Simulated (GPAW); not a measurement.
# Core-hole calculation of the V K edge in VInO4 (Cmcm), part 2 of 3

How does the V K edge of VInO4 (Cmcm) move when the bonds are compressed or stretched?

GPAW 26.7.0; X-ray absorption from dipole matrix elements to empty bands, plane-wave PAW LDA+U.

So far. Step 2 (The field without a hole): The mesh shows a gap of 3.25 eV, so the hole is first treated in a charged cell, without the excited electron.

**4. Spectrum with FCH, V atom 3**

The holes are 5.2 Å apart. In GPAW the data set carries the hole's charge, so charge=0 means a charged cell and charge=-1 a neutral one. The excited electron is left out and a uniform background balances the charge. After the field has converged, empty bands are computed with the density fixed and the dipole matrix elements are summed.

The absorber has 2 O at 1.67 Å and 2 O at 1.79 Å (distorted tetrahedral, site symmetry m2m).

The input, xas.py:

```python
import numpy as np
from ase import Atoms
from ase.parallel import parprint, paropen
from gpaw import GPAW, PW, FermiDirac, Mixer, MixerDif, setup_paths
from gpaw.test import gen
setup_paths.insert(0, '.')
gen('V', name='fch1s', xcname='LDA', corehole=(1, 0, 1), write_xml=True)
from gpaw.mpi import world
world.barrier()

atoms = Atoms('In2V2O8',
    cell=[[2.8825, -4.271, 0],
     [2.8825, 4.271, 0],
     [0, 0, 6.592]],
    scaled_positions=[[0, 0, 0.5],
     [0, 0, 0],
     [0.36258, 0.63742, 0.75],
     [0.63742, 0.36258, 0.25],
     [0.262, 0.2194, 0.25],
     [0.738, 0.7806, 0.75],
     [0.2194, 0.262, 0.75],
     [0.7806, 0.738, 0.25],
     [0.7497, 0.2503, 0.4566],
     [0.2503, 0.7497, 0.9566],
     [0.2503, 0.7497, 0.5434],
     [0.7497, 0.2503, 0.0434]],
    magmoms=[0.0, 0.0, 2.0, -2.0, 0.0, 0.0, 0.0, 0.0, 0.0, 0.0, 0.0, 0.0],
    pbc=True)
atoms.calc = calc = GPAW(legacy_gpaw=True, mode=PW(500, force_complex_dtype=True), xc='LDA', setups={'V': ':d,4', 2: 'fch1s:d,4'},
    kpts={'size': (3, 3, 3), 'gamma': True}, occupations=FermiDirac(0.02),
    charge=0, mixer=MixerDif(0.05, 8, 50), maxiter=150,
    convergence={'density': 0.0001, 'eigenstates': 1e-6}, txt='scf.txt')
energy = atoms.get_potential_energy() + calc.get_reference_energy()
ef = calc.get_fermi_level()
out = dict(energy=energy, fermi=ef, forces=atoms.get_forces().tolist(), magmoms=atoms.get_magnetic_moments().tolist())
parprint(f'all-electron energy {energy:.4f} eV, Fermi level {ef:.4f} eV')
ev = np.array([[calc.get_eigenvalues(k, s) for k in range(len(calc.get_ibz_k_points()))] for s in range(calc.get_number_of_spins())])
out['homo'], out['lumo'], out['counts'] = ev[ev < ef].max(), ev[ev > ef].min(), sorted(set((ev < ef).sum((0, 2)).tolist()))
out['filled'] = (ev[:, 0] < ef).sum(1).tolist()

from ase.units import Ha
from gpaw.xas import dipole_matrix_elements
nb = int(calc.get_number_of_electrons() / 2) + 109
top, nb = nb, nb + 8 + nb // 12
nscf = calc.fixed_density(kpts={'size': (3, 3, 3), 'gamma': True}, nbands=nb,
    convergence={'bands': top, 'eigenstates': 5e-3}, maxiter=60, txt='nscf.txt')
cell = atoms.cell.array
ops = [cell.T @ U.T @ np.linalg.inv(cell.T) for U in nscf.wfs.kd.symmetry.op_scc]
filled = [50, 50]  # bands filled in the ground state, by spin
E = np.arange(-6, 34, 0.1)
fwhm = np.interp(E, [4, 25], [1.01, 3.5])
Y, X, zero, highest = 0, 0, 1e9, 1e9
for spin in range(nscf.get_number_of_spins()):
    wfs = nscf.wfs
    mine = wfs.bd.get_slice()  # this rank's bands
    A = dipole_matrix_elements(wfs.setups[2])
    eps = np.zeros((wfs.kd.nibzkpts, nb))
    d = np.zeros((3, A.shape[1], wfs.kd.nibzkpts, nb), complex)
    for kpt in wfs.kpt_u:
        if kpt.s == spin and 2 in kpt.P_ani:
            eps[kpt.k, mine] = kpt.eps_n * Ha
            d[:, :, kpt.k, mine] = (kpt.weight * wfs.nspins / 2) ** 0.5 * np.inner(A, kpt.P_ani[2])
    world.sum(eps)
    world.sum(d)
    T = np.einsum('amkn,bmkn->abkn', d, d.conj()).real
    T = sum(np.einsum('ai,ijkn,bj->abkn', R, T, R) for R in ops) / len(ops)
    empty = np.ones_like(eps, bool) & (np.arange(nb) >= filled[spin])
    zero, highest = min(zero, eps[empty].min()), min(highest, eps[:, top - 1].min())
    lines = [(eps, T, empty)] if spin == 0 else lines + [(eps, T, empty)]
for eps, T, empty in lines:
    f = np.einsum('aakn->akn', T).reshape(3, -1)
    x = eps.ravel() - zero
    w = np.interp(x, E, fwhm) / 2.35482
    g = np.exp(-0.5 * ((E[:, None] - x) / w) ** 2) / (w * (2 * np.pi) ** 0.5)
    Y = Y + (f * empty.ravel()) @ g.T
    X = X + (f * ~empty.ravel()) @ g.T
out.update(E=E.round(2).tolist(), xas=Y.tolist(), xes=X.tolist(), zero=zero, valid=highest - zero, nk=len(eps), nb=nb)
for i in range(0, len(E), 10):
    parprint(f'{E[i]:7.2f}', *(f'{v:10.3e}' for v in Y[:, i]))
import json
with paropen('out.json', 'w') as f:
    json.dump(out, f)
```

Started as:

```bash
$ OMP_NUM_THREADS=1 mpirun -n 4 gpaw python xas.py
```

Numbers of over 12 decimals in the logs are rounded to 6 here.

The log of the run:

```text
Input parameters:
  convergence: {density: 0.0001,
                eigenstates: 1e-06}
  kpts: {gamma: True,
         size: (3, 3, 3)}
  maxiter: 150
  mixer: {backend: pulay,
          beta: 0.05,
          method: difference,
          nmaxold: 8,
          weight: 50}
  mode: {ecut: 500.0,
         force_complex_dtype: True,
         name: pw}
  occupations: {fixmagmom: False,
                name: fermi-dirac,
                width: 0.02}
  setups: {2: fch1s:d,4,
           V: :d,4}

Initialize ...

[... PAW data sets ...]

Reference energy: -381943.705983  # eV

Spin-polarized calculation.
Initial magnetic moment: 0.000000

[... convergence settings ...]
Symmetries present (total): 2
  [... symmetry matrices ...]

27 k-points: 3 x 3 x 3 Monkhorst-Pack grid
10 k-points in the irreducible part of the Brillouin zone
       k-points in crystal coordinates                weights
   0:     0.00000000    0.00000000    0.00000000          1/27
   1:     0.00000000    0.00000000    0.33333333          2/27
   2:     0.33333333   -0.33333333   -0.33333333          2/27
   3:     0.33333333   -0.33333333    0.00000000          2/27
   4:     0.33333333   -0.33333333    0.33333333          2/27
   5:     0.33333333    0.00000000   -0.33333333          4/27
   6:     0.33333333    0.00000000    0.00000000          4/27
   7:     0.33333333    0.00000000    0.33333333          4/27
   8:     0.33333333    0.33333333    0.00000000          2/27
   9:     0.33333333    0.33333333    0.33333333          4/27

Wave functions: Plane wave expansion
  Cutoff energy: 500.000 eV
  Number of coefficients (min, max): 4094, 4145
  Pulay-stress correction: 0.000000 eV/Ang^3 (de/decut=0.000000)
  Using FFTW library
  Wavefunction extrapolation:
    Improved wavefunction reuse through dual PAW basis

Occupation numbers: Fermi-Dirac:
  width: 0.0200  # eV

Eigensolver
   Davidson(niter=2)

Densities:
  Coarse grid: 27*27*35 grid
  Fine grid: 54*54*70 grid
  Total Charge: 1.000000

Density mixing:
  Method: difference
  Backend: pulay
  Linear mixing parameter: 0.05
  old densities: 8
  Width of damping distribution: 1.1
  Damping of long wavelength oscillations: 50

[... Hamiltonian set-up ...]
Number of atoms: 12
Number of atomic orbitals: 76
Number of bands in calculation: 64
Number of valence electrons: 100
Bands to converge: occupied

... initialized

Initializing position-dependent things.

Density initialized from atomic densities
Creating initial wave functions:
  64 bands from LCAO basis set

                 O

                V
            O    O  O

         In
              O
            O      O
               V
         In
              O

Atomic positions and initial magnetic moments

Positions:
   0 In     0.000000    0.000000    3.296000    ( 0.0000,  0.0000,  0.0000)
   1 In     0.000000    0.000000    0.000000    ( 0.0000,  0.0000,  0.0000)
   2 V      2.882500    1.173842    4.944000    ( 0.0000,  0.0000,  2.0000)
   3 V      2.882500   -1.173842    1.648000    ( 0.0000,  0.0000, -2.0000)
   4 O      1.387636   -0.181945    1.648000    ( 0.0000,  0.0000,  0.0000)
   5 O      4.377364    0.181945    4.944000    ( 0.0000,  0.0000,  0.0000)
   6 O      1.387636    0.181945    4.944000    ( 0.0000,  0.0000,  0.0000)
   7 O      4.377364   -0.181945    1.648000    ( 0.0000,  0.0000,  0.0000)
   8 O      2.882500   -2.132937    3.009907    ( 0.0000,  0.0000,  0.0000)
   9 O      2.882500    2.132937    6.305907    ( 0.0000,  0.0000,  0.0000)
  10 O      2.882500    2.132937    3.582093    ( 0.0000,  0.0000,  0.0000)
  11 O      2.882500   -2.132937    0.286093    ( 0.0000,  0.0000,  0.0000)

Unit cell:
           periodic     x           y           z      points  spacing
  1. axis:    yes    2.882500   -4.271000    0.000000    27     0.1770
  2. axis:    yes    2.882500    4.271000    0.000000    27     0.1770
[...]
Dipole moment: (-0.000000, 0.549186, 0.290024) |e|*Ang

Total magnetic moment: (0.000000, 0.000000, -0.000001)
Local magnetic moments:
   0 In ( 0.000000,  0.000000,  0.000166)
   1 In ( 0.000000,  0.000000,  0.000166)
   2 V  ( 0.000000,  0.000000, -0.046431)
   3 V  ( 0.000000,  0.000000, -0.000461)
   4 O  ( 0.000000,  0.000000,  0.000524)
   5 O  ( 0.000000,  0.000000,  0.005010)
   6 O  ( 0.000000,  0.000000,  0.005010)
   7 O  ( 0.000000,  0.000000,  0.000524)
   8 O  ( 0.000000,  0.000000,  0.000935)
   9 O  ( 0.000000,  0.000000,  0.009238)
  10 O  ( 0.000000,  0.000000,  0.009240)
  11 O  ( 0.000000,  0.000000,  0.000935)

Energy contributions relative to reference atoms: (reference = -381943.705983)

Kinetic:        +44.908233
Potential:      -71.705093
External:        +0.000000
XC:             -97.673084
Entropy (-ST):   -0.000000
Local:           -0.397243
SIC:             +0.000000
--------------------------
Free energy:   -124.867186
Extrapolated:  -124.867186

Spin contamination: 0.107728 electrons
Showing only first 2 kpts
                      Up                     Down
 Kpt  Band  Eigenvalues  Occupancy  Eigenvalues  Occupancy
  0    48      1.68884    1.00000      1.68545    1.00000
  0    49      2.39212    1.00000      2.39390    1.00000
  0    50      3.60760    0.00000      3.53796    0.00000
  0    51      4.02923    0.00000      3.96108    0.00000

  1    48      1.54080    1.00000      1.54042    1.00000
  1    49      2.36869    1.00000      2.36996    1.00000
  1    50      3.64345    0.00000      3.57502    0.00000
  1    51      4.01503    0.00000      3.94576    0.00000

Fermi level: 2.88005

Gap: 1.144 eV
Transition (v -> c):
  (s=1, k=0, n=49, [0.00, 0.00, 0.00]) -> (s=1, k=0, n=50, [0.00, 0.00, 0.00])
No difference between direct/indirect transitions

Forces in eV/Ang:
  0 In    0.00000    0.90696   -1.32129
  1 In    0.00000    0.90696    1.32129
  2 V     0.00000    0.91388   -0.00018
  3 V     0.00000   -0.45423    0.00013
  4 O    -0.00027   -0.30576    0.00735
  5 O    -2.09028    1.31692   -0.00785
  6 O     2.09028    1.31692   -0.00785
  7 O     0.00027   -0.30576    0.00735
  8 O     0.00000   -0.05948   -0.22122
  9 O     0.00000   -2.06920   -2.72460
 10 O     0.00000   -2.06950    2.71633
 11 O     0.00000   -0.05961    0.22886
Scalar-relativistic atomic LDA calculation for V (Vanadium, Z=23)
Core hole in 1s state (1s occupation: 1.0)
600 radial gridpoints.
|------------------------------------------------|
|------------------------------------------------|
[... the atom generator's iteration count ...]

Energy contributions:
-------------------------
Kinetic:     +750.608739
XC:           -36.844539
Potential:  -1459.196966
-------------------------
Total:       -745.432766

state      eigenvalue         ekin         rmax
-----------------------------------------------
1s^1.0 :  -206.473911   263.557363        0.043
2s^2.0 :   -24.503819    48.632019        0.249
2p^6.0 :   -21.271079    48.400814        0.199
3s^2.0 :    -3.276604    10.610277        0.785
3p^6.0 :    -2.317330     9.448682        0.792
3d^3.0 :    -0.719610     6.168524        0.788
4s^2.0 :    -0.480533     1.482120        2.397
4p^0.0 :    -0.308007     1.047701        2.838
-----------------------------------------------
(units: Bohr and Hartree)

Generating PAW setup
Kinetic energy of the core from tauc = 654.938161
Cutoffs:
rc(s)=2.370
rc(p)=2.420
rc(d)=2.210
rc(vbar)=2.310
rc(comp)=2.240
rc(nct)=2.420

Kinetic energy of the core states: 651.226283
Charge: 1.0
Core electrons: 9.0
Valence electrons: 13.0
Pseudo-core charge: 0.000000
Shape function alpha=1.993
Pseudo-electron charge 3.988758
state    eigenvalue         norm
--------------------------------
3s(2) :    -3.276604     0.174624
4s(2) :    -0.480533     1.042241
3p(6) :    -2.317330     0.114792
4p(0) :    -0.308007     0.997174
3d(3) :    -0.719610     0.288758
*d    :     0.280390
--------------------------------

Diagonalizing with gridspacing h=0.050

state   all-electron     PAW
-------------------------------
3s:      -3.276604    -3.276952
3p:      -2.317330    -2.318136
3d:      -0.719610    -0.720213
*f:                   -0.024991
-------------------------------
all-electron energy -382068.5732 eV, Fermi level 2.8801 eV
  -6.00  1.928e-52  1.301e-51  3.823e-52
  -5.00  2.295e-39  1.486e-38  5.034e-39
  -4.00  1.256e-28  7.734e-28  3.089e-28
  -3.00  3.220e-20  1.863e-19  8.963e-20
  -2.00  3.950e-14  2.118e-13  1.243e-13
  -1.00  2.630e-10  1.189e-09  8.283e-10
  -0.00  5.572e-08  8.614e-08  3.240e-08
[...]
31.00  9.368e-07  7.923e-07  7.518e-07
  32.00  1.011e-06  8.663e-07  7.841e-07
  33.00  1.062e-06  9.467e-07  8.907e-07
[key lines of the parts left out:]
Converged after 21 iterations.
```

The job ended after 2.3 min (4 MPI ranks of Arm Neoverse V1, shared host; peak memory 0.4 GiB).

The V K spectrum, V atom 3, full core hole (charged cell) (energy from the lowest empty level; intensity scaled to a mean of 1 over the first 20 eV; polarised curves are means over the symmetry-equivalent atoms):

```tsv
E (eV)	isotropic	ε ∥ x	ε ∥ y	ε ∥ z
-2.0	0.00	0.00	0.00	0.00
-1.0	0.00	0.00	0.00	0.00
0.0	0.11	0.11	0.16	0.06
1.0	2.18	1.38	2.48	2.68
2.0	1.82	0.59	1.35	3.52
3.0	0.18	0.12	0.21	0.21
4.0	0.11	0.10	0.11	0.12
5.0	0.30	0.24	0.29	0.38
6.0	0.17	0.13	0.07	0.30
7.0	0.11	0.10	0.12	0.11
8.0	0.32	0.26	0.37	0.32
9.0	0.46	0.49	0.49	0.40
10.0	0.51	0.51	0.65	0.36
11.0	0.70	0.78	0.87	0.46
12.0	0.71	0.85	0.81	0.48
13.0	0.93	1.27	1.03	0.48
14.0	1.24	1.67	1.31	0.73
15.0	1.24	1.29	1.43	1.00
16.0	1.35	1.18	1.53	1.35
17.0	1.71	1.67	1.58	1.89
18.0	2.09	2.23	1.80	2.25
19.0	2.42	2.87	2.35	2.06
20.0	2.51	3.31	2.63	1.59
21.0	2.27	3.18	2.33	1.29
22.0	1.92	2.63	1.84	1.28
23.0	1.66	2.05	1.53	1.40
24.0	1.50	1.61	1.42	1.48
25.0	1.43	1.30	1.43	1.55
26.0	1.45	1.16	1.49	1.71
27.0	1.51	1.17	1.54	1.82
28.0	1.51	1.25	1.52	1.75
29.0	1.48	1.40	1.46	1.58
30.0	1.49	1.59	1.44	1.46
31.0	1.57	1.78	1.50	1.42
32.0	1.68	1.92	1.64	1.49
```

Main maxima below 30 eV (height): 1.5 eV (3.49), 5.2 eV (0.32) and 19.7 eV (2.52). A K edge sees empty p states, which here mix into the lowest empty bands, so that weight starts at the zero.

The hole costs E(hole) − E(ground) = 5444.72 eV, and the lowest empty level of the hole cell on the spectrum's mesh lies at 3.54 eV, which puts the zero at 5448.25 eV. The tabulated edge of the element is 5465 eV. The functional and the charged cell's background leave an error in such absolute values: in the free atom LDA prices this hole 14.0 eV below PBE (computed apart), and PBE is itself good to a few eV.

**5. Cell without a hole, the energy reference**

The cell changes for the next run, so it gets a reference energy of its own.

The cell differs from the one that the last finished run ended in (a 5.153 → 4.993 Å, b 5.153 → 4.993 Å, c 6.592 → 6.388 Å).

The input, scf.py:

```python
import numpy as np
from ase import Atoms
from ase.parallel import parprint, paropen
from gpaw import GPAW, PW, FermiDirac, Mixer, MixerDif, setup_paths
from gpaw.test import gen
setup_paths.insert(0, '.')
gen('V', name='nch1s', xcname='LDA', corehole=(1, 0, 0), write_xml=True)
from gpaw.mpi import world
world.barrier()

atoms = Atoms('In2V2O8',
    cell=[[2.7932927, -4.13882155, 0],
     [2.7932927, 4.13882155, 0],
     [0, 0, 6.3879915]],
    scaled_positions=[[0, 0, 0.5],
     [0, 0, 0],
     [0.36258, 0.63742, 0.75],
     [0.63742, 0.36258, 0.25],
     [0.262, 0.2194, 0.25],
     [0.738, 0.7806, 0.75],
     [0.2194, 0.262, 0.75],
     [0.7806, 0.738, 0.25],
     [0.7497, 0.2503, 0.4566],
     [0.2503, 0.7497, 0.9566],
     [0.2503, 0.7497, 0.5434],
     [0.7497, 0.2503, 0.0434]],
    magmoms=[0.0, 0.0, 2.0, -2.0, 0.0, 0.0, 0.0, 0.0, 0.0, 0.0, 0.0, 0.0],
    pbc=True)
atoms.calc = calc = GPAW(legacy_gpaw=True, mode=PW(500, force_complex_dtype=True), xc='LDA', setups={'V': ':d,4', 2: 'nch1s:d,4'},
    kpts={'size': (3, 3, 3), 'gamma': True}, occupations=FermiDirac(0.02),
    charge=0, mixer=MixerDif(0.05, 8, 50), maxiter=150,
    convergence={'density': 0.0001, 'eigenstates': 1e-6}, txt='scf.txt')
energy = atoms.get_potential_energy() + calc.get_reference_energy()
ef = calc.get_fermi_level()
out = dict(energy=energy, fermi=ef, forces=atoms.get_forces().tolist(), magmoms=atoms.get_magnetic_moments().tolist())
parprint(f'all-electron energy {energy:.4f} eV, Fermi level {ef:.4f} eV')
ev = np.array([[calc.get_eigenvalues(k, s) for k in range(len(calc.get_ibz_k_points()))] for s in range(calc.get_number_of_spins())])
out['homo'], out['lumo'], out['counts'] = ev[ev < ef].max(), ev[ev > ef].min(), sorted(set((ev < ef).sum((0, 2)).tolist()))
out['filled'] = (ev[:, 0] < ef).sum(1).tolist()
import json
with paropen('out.json', 'w') as f:
    json.dump(out, f)
```

Started as:

```bash
$ OMP_NUM_THREADS=1 mpirun -n 4 gpaw python scf.py
```

The log of the run:

```text
Input parameters:
  convergence: {density: 0.0001,
                eigenstates: 1e-06}
  kpts: {gamma: True,
         size: (3, 3, 3)}
  maxiter: 150
  mixer: {backend: pulay,
          beta: 0.05,
          method: difference,
          nmaxold: 8,
          weight: 50}
  mode: {ecut: 500.0,
         force_complex_dtype: True,
         name: pw}
  occupations: {fixmagmom: False,
                name: fermi-dirac,
[...]
4s(2) :    -0.178072     1.003464
3p(6) :    -1.615533     0.171625
4p(0) :    -0.056085     0.989693
3d(3) :    -0.197746     0.439587
*d    :     0.802254
--------------------------------

Diagonalizing with gridspacing h=0.050

state   all-electron     PAW
-------------------------------
3s:      -2.565793    -2.566150
3p:      -1.615533    -1.616425
3d:      -0.197746    -0.198316
*f:                    0.067119
-------------------------------
all-electron energy -387513.0871 eV, Fermi level 5.6832 eV
[key lines of the parts left out:]
Converged after 32 iterations.
Dipole moment: (0.000000, -0.000000, 0.000000) |e|*Ang
Free energy:    -86.038084
Fermi level: 5.68316
```

Run time: 86 s. Hardware: 4 MPI ranks; peak memory 0.3 GiB.

Reference energy: -387513.087 eV with the cores included.

**6. Spectrum with FCH, V atom 3**

Shorter bonds are expected to push antibonding states and scattering resonances up, and longer ones down; the cell is scaled to test that.

Changed against the first core-hole run: volume scale from 1 to 0.91.

Edit xas.py of step 4 so:

```diff
@@ -11,5 +11,5 @@
 atoms = Atoms('In2V2O8',
-    cell=[[2.8825, -4.271, 0],
-     [2.8825, 4.271, 0],
-     [0, 0, 6.592]],
+    cell=[[2.7932927, -4.13882155, 0],
+     [2.7932927, 4.13882155, 0],
+     [0, 0, 6.3879915]],
     scaled_positions=[[0, 0, 0.5],
@@ -42,5 +42,5 @@
 from gpaw.xas import dipole_matrix_elements
-nb = int(calc.get_number_of_electrons() / 2) + 109
+nb = int(calc.get_number_of_electrons() / 2) + 101
 top, nb = nb, nb + 8 + nb // 12
-nscf = calc.fixed_density(kpts={'size': (3, 3, 3), 'gamma': True}, nbands=nb,
+nscf = calc.fixed_density(kpts={'size': (4, 4, 3), 'gamma': True}, nbands=nb,
     convergence={'bands': top, 'eigenstates': 5e-3}, maxiter=60, txt='nscf.txt')
```

Started as:

```bash
$ OMP_NUM_THREADS=1 mpirun -n 4 gpaw python xas.py
```

The log of the run:

```text
Input parameters:
  convergence: {density: 0.0001,
                eigenstates: 1e-06}
  kpts: {gamma: True,
         size: (3, 3, 3)}
  maxiter: 150
  mixer: {backend: pulay,
          beta: 0.05,
          method: difference,
          nmaxold: 8,
          weight: 50}
  mode: {ecut: 500.0,
         force_complex_dtype: True,
         name: pw}
  occupations: {fixmagmom: False,
                name: fermi-dirac,
[...]
3s:      -3.276604    -3.276952
3p:      -2.317330    -2.318136
3d:      -0.719610    -0.720213
*f:                   -0.024991
-------------------------------
all-electron energy -382069.7953 eV, Fermi level 4.2191 eV
  -6.00  2.705e-53  1.028e-51  2.148e-52
  -5.00  4.832e-40  1.243e-38  3.379e-39
  -4.00  3.985e-29  6.996e-28  2.407e-28
  -3.00  1.534e-20  1.866e-19  7.855e-20
[...]
32.00  8.547e-07  7.719e-07  7.028e-07
  33.00  9.913e-07  8.106e-07  7.008e-07
[key lines of the parts left out:]
Converged after 20 iterations.
Dipole moment: (0.000000, 0.536169, 0.285318) |e|*Ang
Free energy:   -126.089269
Fermi level: 4.21907
```

Elapsed: 2.6 min, on 4 MPI ranks; peak memory 0.55 GiB.

```tsv
E (eV)	first run	this run
-2.0	0.00	0.00
-1.0	0.00	0.00
0.0	0.11	0.10
1.0	2.18	1.96
2.0	1.82	3.54
3.0	0.18	0.21
4.0	0.11	0.11
5.0	0.30	0.19
6.0	0.17	0.36
7.0	0.11	0.15
8.0	0.32	0.23
9.0	0.46	0.43
10.0	0.51	0.48
11.0	0.70	0.60
12.0	0.71	0.68
13.0	0.93	0.78
14.0	1.24	1.06
15.0	1.24	1.15
16.0	1.35	1.18
17.0	1.71	1.48
18.0	2.09	1.88
19.0	2.42	2.23
20.0	2.51	2.56
21.0	2.27	2.67
22.0	1.92	2.41
23.0	1.66	2.02
24.0	1.50	1.74
25.0	1.43	1.59
26.0	1.45	1.53
27.0	1.51	1.51
28.0	1.51	1.54
29.0	1.48	1.55
30.0	1.49	1.54
31.0	1.57	1.54
32.0	1.68	1.61
```

This run also has another mesh (4×4×3 against 3×3×3), so part of the 22 % r.m.s. difference comes from the mesh. The highest intensity below 24 eV goes from 1.5 eV (3.49) to 1.7 eV (4.61).

The photon energy of the zero moves by -0.21 eV.

(Part 2 of 3 ends here.)

[Banner, clock and machine lines of the logs are left out without a mark of their own.]

[Logs are printed without paths, hosts, clocks, repeated set-up lines and the standing remarks that a program may print on its own settings, such as how far it seeks lower states.]

[Hosts, paths, dates, database ids (printed as entryN), source tags and the programs' standing remarks are cut or masked in the printed files.]

[Lists of maxima count a maximum above −3 eV only where it reaches 4 % of the highest in the window and stands out from its surroundings by 2 % of it (1.5 % where it reaches 55 %); shoulders and weaker maxima are passed over, and of the rest the first, up to two pre-edge ones and the few strongest are named.]
